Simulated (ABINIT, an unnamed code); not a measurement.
## Quasiparticle gap of BaO (Fm-3m) in ABINIT

How does a plane-wave GW calculation on BaO (Fm-3m) run from the first input to the gap?

Main program and level: ABINIT 10.8.3; PBE and many-body steps on it, plane waves.

Most raw output is cut from this account.

The database entry behind the starting cell differs from later determinations by our own check (about 0.7 % short), so it need not match the best structure at ambient conditions.

**1. Set-up**

The structure is cubic, space group Fm-3m (No. 225). Conventional cell: a = 5.500 Å, b = 5.500 Å, c = 5.500 Å, α = 90.00°, β = 90.00°, γ = 90.00°. Ba has 6 O at 2.75 Å nearest. O has 6 Ba at 2.75 Å nearest. Farther neighbours and most contacts between anions are not listed.

The cell and positions come from the Crystallography Open Database and are kept as given unless a step says otherwise. Spin-orbit coupling is left out unless a step names it.

**2. Ground state**

This step: ABINIT 10.8.3; DFT, PBE, plane waves, norm-conserving pseudopotentials.

The ground-state density comes first.

Input file run.abi:

```
acell 3*1.0 Angstrom
rprim 
  -0.000000000000 2.750000000000 2.750000000000
  2.750000000000 -0.000000000000 2.750000000000
  2.750000000000 2.750000000000 -0.000000000000
ntypat 2
znucl 56 8
natom 2
typat 1 2
xred 
  0.000000000000 0.000000000000 0.000000000000
  0.500000000000 0.500000000000 0.500000000000
pp_dirpath "pseudos"
pseudos "Ba.upf, O.upf"
ecut 36
ngkpt 6 6 6
nshiftk 1
shiftk 0 0 0
kptopt 1
chksymbreak 0
nband 13
occopt 1
tolvrs 1e-10
nstep 60
prtwf 0
optforces 0
optstress 0
indata_prefix "in"
outdata_prefix "out"
tmpdata_prefix "tmp"
```

Run with:

```console
OMP_NUM_THREADS=1 mpirun -n 8 abinit run.abi > log
```

It took 4.8 s on 8 MPI ranks of Intel Xeon Platinum 8488C (Sapphire Rapids), shared host; peak memory 0.62 GiB; 37 s of CPU time.

This step gave:

| Property | Result |
| --- | --- |
| total energy | -1217.1409 eV |
| gap | 1.939 eV |
| k of the valence top | 0.5, 0.5, 0 |
| k of the conduction bottom | 0.5, 0.5, 0 |
| least direct gap | 1.939 eV |

The gap is direct, at (0.500, 0.500, 0.000).

**3. Bands along the symmetry lines**

Levels along a band path, at the cheap level, show where the edges lie and whether the meshes to come will hold them.

Input file run.abi:

```
acell 3*1.0 Angstrom
rprim 
  -0.000000000000 2.750000000000 2.750000000000
  2.750000000000 -0.000000000000 2.750000000000
  2.750000000000 2.750000000000 -0.000000000000
ntypat 2
znucl 56 8
natom 2
typat 1 2
xred 
  0.000000000000 0.000000000000 0.000000000000
  0.500000000000 0.500000000000 0.500000000000
pp_dirpath "pseudos"
pseudos "Ba.upf, O.upf"
ecut 36
iscf -2
irdden 1
kptopt 0
nkpt 50
kpt 
  0.00000000 0.00000000 0.00000000
  0.06250000 0.00000000 0.06250000
  0.12500000 0.00000000 0.12500000
  0.18750000 0.00000000 0.18750000
  0.25000000 0.00000000 0.25000000
  0.31250000 0.00000000 0.31250000
  0.37500000 0.00000000 0.37500000
  0.43750000 0.00000000 0.43750000
  0.50000000 0.00000000 0.50000000
  0.51562500 0.03125000 0.51562500
  0.53125000 0.06250000 0.53125000
  0.54687500 0.09375000 0.54687500
  0.56250000 0.12500000 0.56250000
  0.57812500 0.15625000 0.57812500
  0.59375000 0.18750000 0.59375000
  0.60937500 0.21875000 0.60937500
  0.62500000 0.25000000 0.62500000
  0.37500000 0.37500000 0.75000000
  0.32812500 0.32812500 0.65625000
  0.28125000 0.28125000 0.56250000
  0.23437500 0.23437500 0.46875000
  0.18750000 0.18750000 0.37500000
  0.14062500 0.14062500 0.28125000
  0.09375000 0.09375000 0.18750000
  0.04687500 0.04687500 0.09375000
  0.00000000 0.00000000 0.00000000
  0.06250000 0.06250000 0.06250000
  0.12500000 0.12500000 0.12500000
  0.18750000 0.18750000 0.18750000
  0.25000000 0.25000000 0.25000000
  0.31250000 0.31250000 0.31250000
  0.37500000 0.37500000 0.37500000
  0.43750000 0.43750000 0.43750000
  0.50000000 0.50000000 0.50000000
  0.50000000 0.46875000 0.53125000
  0.50000000 0.43750000 0.56250000
  0.50000000 0.40625000 0.59375000
  0.50000000 0.37500000 0.62500000
  0.50000000 0.34375000 0.65625000
  0.50000000 0.31250000 0.68750000
  0.50000000 0.28125000 0.71875000
  0.50000000 0.25000000 0.75000000
  0.50000000 0.21875000 0.71875000
  0.50000000 0.18750000 0.68750000
  0.50000000 0.15625000 0.65625000
  0.50000000 0.12500000 0.62500000
  0.50000000 0.09375000 0.59375000
  0.50000000 0.06250000 0.56250000
  0.50000000 0.03125000 0.53125000
  0.50000000 0.00000000 0.50000000
istwfk *1
nband 15
nbdbuf 2
tolwfr 1e-08
nstep 40
prtwf 0
prtvol 0
indata_prefix "in"
outdata_prefix "out"
tmpdata_prefix "tmp"
```

Elapsed: 5.3 s, on 8 MPI ranks; peak memory 0.56 GiB; 41 s of CPU time.

Numbers from this step:

```yaml
gap: 1.939 eV
k_of_the_valence_top: 0.5, 0, 0.5
k_of_the_conduction_bottom: 0.5, 0, 0.5
least_direct_gap: 1.939 eV
```

The gap is 1.939 eV, as in the run before at this level.

Electronic bands along the path, in eV, zero at the top of the highest filled band; v1 is the highest filled band, c1 the lowest empty one:

```csv
point,v4,v3,v2,v1,c1,c2,c3,c4
Γ,-10.36,-0.44,-0.44,-0.44,3.66,4.70,4.70,4.70
halfway,-10.65,-1.42,-0.41,-0.41,2.95,5.34,6.95,6.95
X,-10.98,-0.21,-0.21,0.00,1.94,6.08,9.02,9.41
halfway,-10.93,-0.46,-0.39,-0.04,2.34,6.41,7.98,9.22
U,-10.81,-0.99,-0.81,-0.16,3.39,6.59,7.12,8.67
jump to K,-10.81,-0.99,-0.81,-0.16,3.39,6.59,7.12,8.67
halfway,-10.40,-1.62,-1.36,-0.49,4.32,5.71,5.83,6.90
Γ,-10.36,-0.44,-0.44,-0.44,3.66,4.70,4.70,4.70
halfway,-10.43,-1.38,-1.06,-1.06,4.45,5.78,5.78,5.91
L,-10.49,-2.06,-1.57,-1.57,4.96,7.24,7.24,8.19
halfway,-10.47,-1.61,-0.98,-0.92,4.86,5.46,7.93,7.99
W,-10.43,-1.42,-0.22,-0.22,4.60,4.60,6.96,9.90
halfway,-10.71,-0.85,-0.27,-0.08,2.71,6.58,7.07,9.42
X,-10.98,-0.21,-0.21,0.00,1.94,6.08,9.02,9.41
```

**4. Empty states on the mesh, 6×6×6 mesh, 556 bands**

The sums over transitions need many empty states on a uniform mesh; this step solves for them.

Input file run.abi:

```
acell 3*1.0 Angstrom
rprim 
  -0.000000000000 2.750000000000 2.750000000000
  2.750000000000 -0.000000000000 2.750000000000
  2.750000000000 2.750000000000 -0.000000000000
ntypat 2
znucl 56 8
natom 2
typat 1 2
xred 
  0.000000000000 0.000000000000 0.000000000000
  0.500000000000 0.500000000000 0.500000000000
pp_dirpath "pseudos"
pseudos "Ba.upf, O.upf"
ecut 36
ngkpt 6 6 6
nshiftk 1
shiftk 0 0 0
kptopt 1
chksymbreak 0
irdden 1
istwfk *1
nband 556
prtvol 0
optdriver 6
gwr_task "HDIAGO"
paral_kgb 0
occopt 1
indata_prefix "in"
outdata_prefix "out"
tmpdata_prefix "tmp"
```

It took 34 s on 8 MPI ranks; peak memory 4.3 GiB; 4.6 min of CPU time.

This step gave:

```yaml
gap: 1.938 eV
k_of_the_valence_top: 0.5, 0.5, 0
k_of_the_conduction_bottom: 0.5, 0.5, 0
least_direct_gap: 1.938 eV
k_points_computed: 16
lowest_point_of_the_top_converged_band_above_the_valence_top: 304.5734 eV
```

On this mesh the gap is 1.938 eV.

**5. Screening, 6×6×6 mesh, 548 bands, screening to 381 eV**

The RPA dielectric matrix is built and inverted for each q.

This step: RPA screening on PBE, plane waves, norm-conserving pseudopotentials.

run.abi: that of step 4 with these lines changed.

```diff
@@ -20,10 +20,11 @@
 chksymbreak 0
-irdden 1
 istwfk *1
-nband 556
-prtvol 0
-optdriver 6
-gwr_task "HDIAGO"
-paral_kgb 0
 occopt 1
+irdwfk 1
+optdriver 3
+nband 548
+ecuteps 14
+inclvkb 2
+awtr 1
+symchi 1
 indata_prefix "in"
```

Wall time 28 min (8 MPI ranks); peak memory 10 GiB.

This step gave:

```yaml
eps_infinity_with_local_fields_on_this_mesh_along_the_program_s_q_direction: 4.011
the_same_without_local_fields: 4.494
plasma_frequency: 23.03 eV
plane_waves_in_the_screening_matrix: 725
```

Local fields lower ε∞ by 11 %.

**6. Self-energy, 6×6×6 mesh, 548 bands, screening to 381 eV**

The self-energy is evaluated for the states that the input lists, and the levels follow from it, in one-shot runs by the linearised quasiparticle equation.

This step: G0W0 on PBE, plane waves, norm-conserving pseudopotentials.

run.abi: that of step 5 with these lines changed.

```diff
@@ -23,8 +23,17 @@
 irdwfk 1
-optdriver 3
+optdriver 4
 nband 548
+gwcalctyp 0
+ecutsigx 36
+symsigma 1
+nkptgw 2
+kptgw 
+  0.5000000000 0.5000000000 0.0000000000
+  0.0000000000 0.0000000000 0.0000000000
+bdgw 
+  6 10
+  6 12
 ecuteps 14
-inclvkb 2
-awtr 1
-symchi 1
+irdscr 1
+ppmodel 1
 indata_prefix "in"
```

Wall time 7.9 min (8 MPI ranks); peak memory 12 GiB.

Numbers from this step:

| Property | Result |
| --- | --- |
| G0W0 gap on the points computed | 3.119 eV |
| starting gap on the mesh | 1.938 eV |
| k of the valence top | 0.5, 0.5, 0 |
| k of the conduction bottom | 0.5, 0.5, 0 |
| Z at the valence top | 0.764 |
| Z at the conduction bottom | 0.846 |
| least direct G0W0 gap on the computed points | 3.119 eV |

The gap on the mesh goes from 1.94 eV to 3.12 eV, a correction of +1.18 eV.

Limits: finite bands, cutoff and mesh; no spin-orbit coupling. v1 is the top filled band, c1 the lowest empty one. Levels before and after the correction, in eV, zero at the valence-band top of each column:

```csv
,conduction bottom,valence top
Kohn-Sham,1.94,0.00
G0W0,3.12,0.00
```

```csv
,level,energy (eV)
Kohn-Sham,(0.5 0.5 0) v3-v2,-0.213
Kohn-Sham,(0.5 0.5 0) v1,0.000
Kohn-Sham,(0.5 0.5 0) c1,1.938
Kohn-Sham,(0.5 0.5 0) c2,6.085
G0W0,(0.5 0.5 0) v3-v2,-0.195
G0W0,(0.5 0.5 0) v1,0.000
G0W0,(0.5 0.5 0) c1,3.119
G0W0,(0.5 0.5 0) c2,7.575
```

**7. Where the time went**

Times are wall times on 8 MPI ranks of Intel Xeon Platinum 8488C (Sapphire Rapids), shared host, good to a factor of about two.

```csv
step,time,share,memory (GiB)
ground state,4.8 s,0 %,0.62
bands along the symmetry lines,5.3 s,0 %,0.56
empty states on the mesh,34 s,2 %,4.3
screening,28 min,76 %,10
self-energy,7.9 min,22 %,12
```

**8. Results**

* PBE gap: 1.94 eV, direct
* G0W0 gap on the mesh: 3.12 eV
* GW settings: 6×6×6 mesh, 548 bands, screening to 381 eV, Godby-Needs plasmon pole
* known limits: not at the basis limit; no spin-orbit coupling

What this shows: G0W0 moves the gap on the mesh from 1.94 eV to 3.12 eV (+1.18 eV), with Z of 0.76 and 0.85 at the edges. Local fields lower the RPA ε∞ on this mesh from 4.49 to 4.01. Only 2 of the mesh's irreducible points were corrected, so a valley elsewhere could overtake. The dearest step here is «screening». Bands and cutoff are finite, so the gap is not at the basis limit. The miss can reach some tenths of an eV and take either sign; the mesh is an error of its own. In the G0W0 run levels were corrected at 2 k points alone, so a gap called «on the mesh» is the least over those, and an edge elsewhere would be missed. The many-body steps are scalar-relativistic: spin-orbit coupling is not in them.

[Paths, hosts, dates, memory and timing lines, banners, echoed tables and standing remarks are left out of the program output.]

[Logs are printed without paths, hosts, clocks, repeated set-up lines and the standing remarks that a program may print on its own settings, such as how far it seeks lower states.]

[Runs of the session that timed out or met a known fault of the program may be left out.]

[Hosts, paths, dates, database ids (printed as entryN), source tags and the programs' standing remarks are cut or masked in the printed files.]

[G0W0 gaps are taken among the corrected bands and points alone; a level outside them can change the order at an edge.]

[Where the unnamed code stands beside ABINIT at settings called matched, ABINIT's density can come from a denser mesh and the files from another edition; pairs whose starting gaps differed by over 0.03 eV were left out, so agreement reads better than it is.]
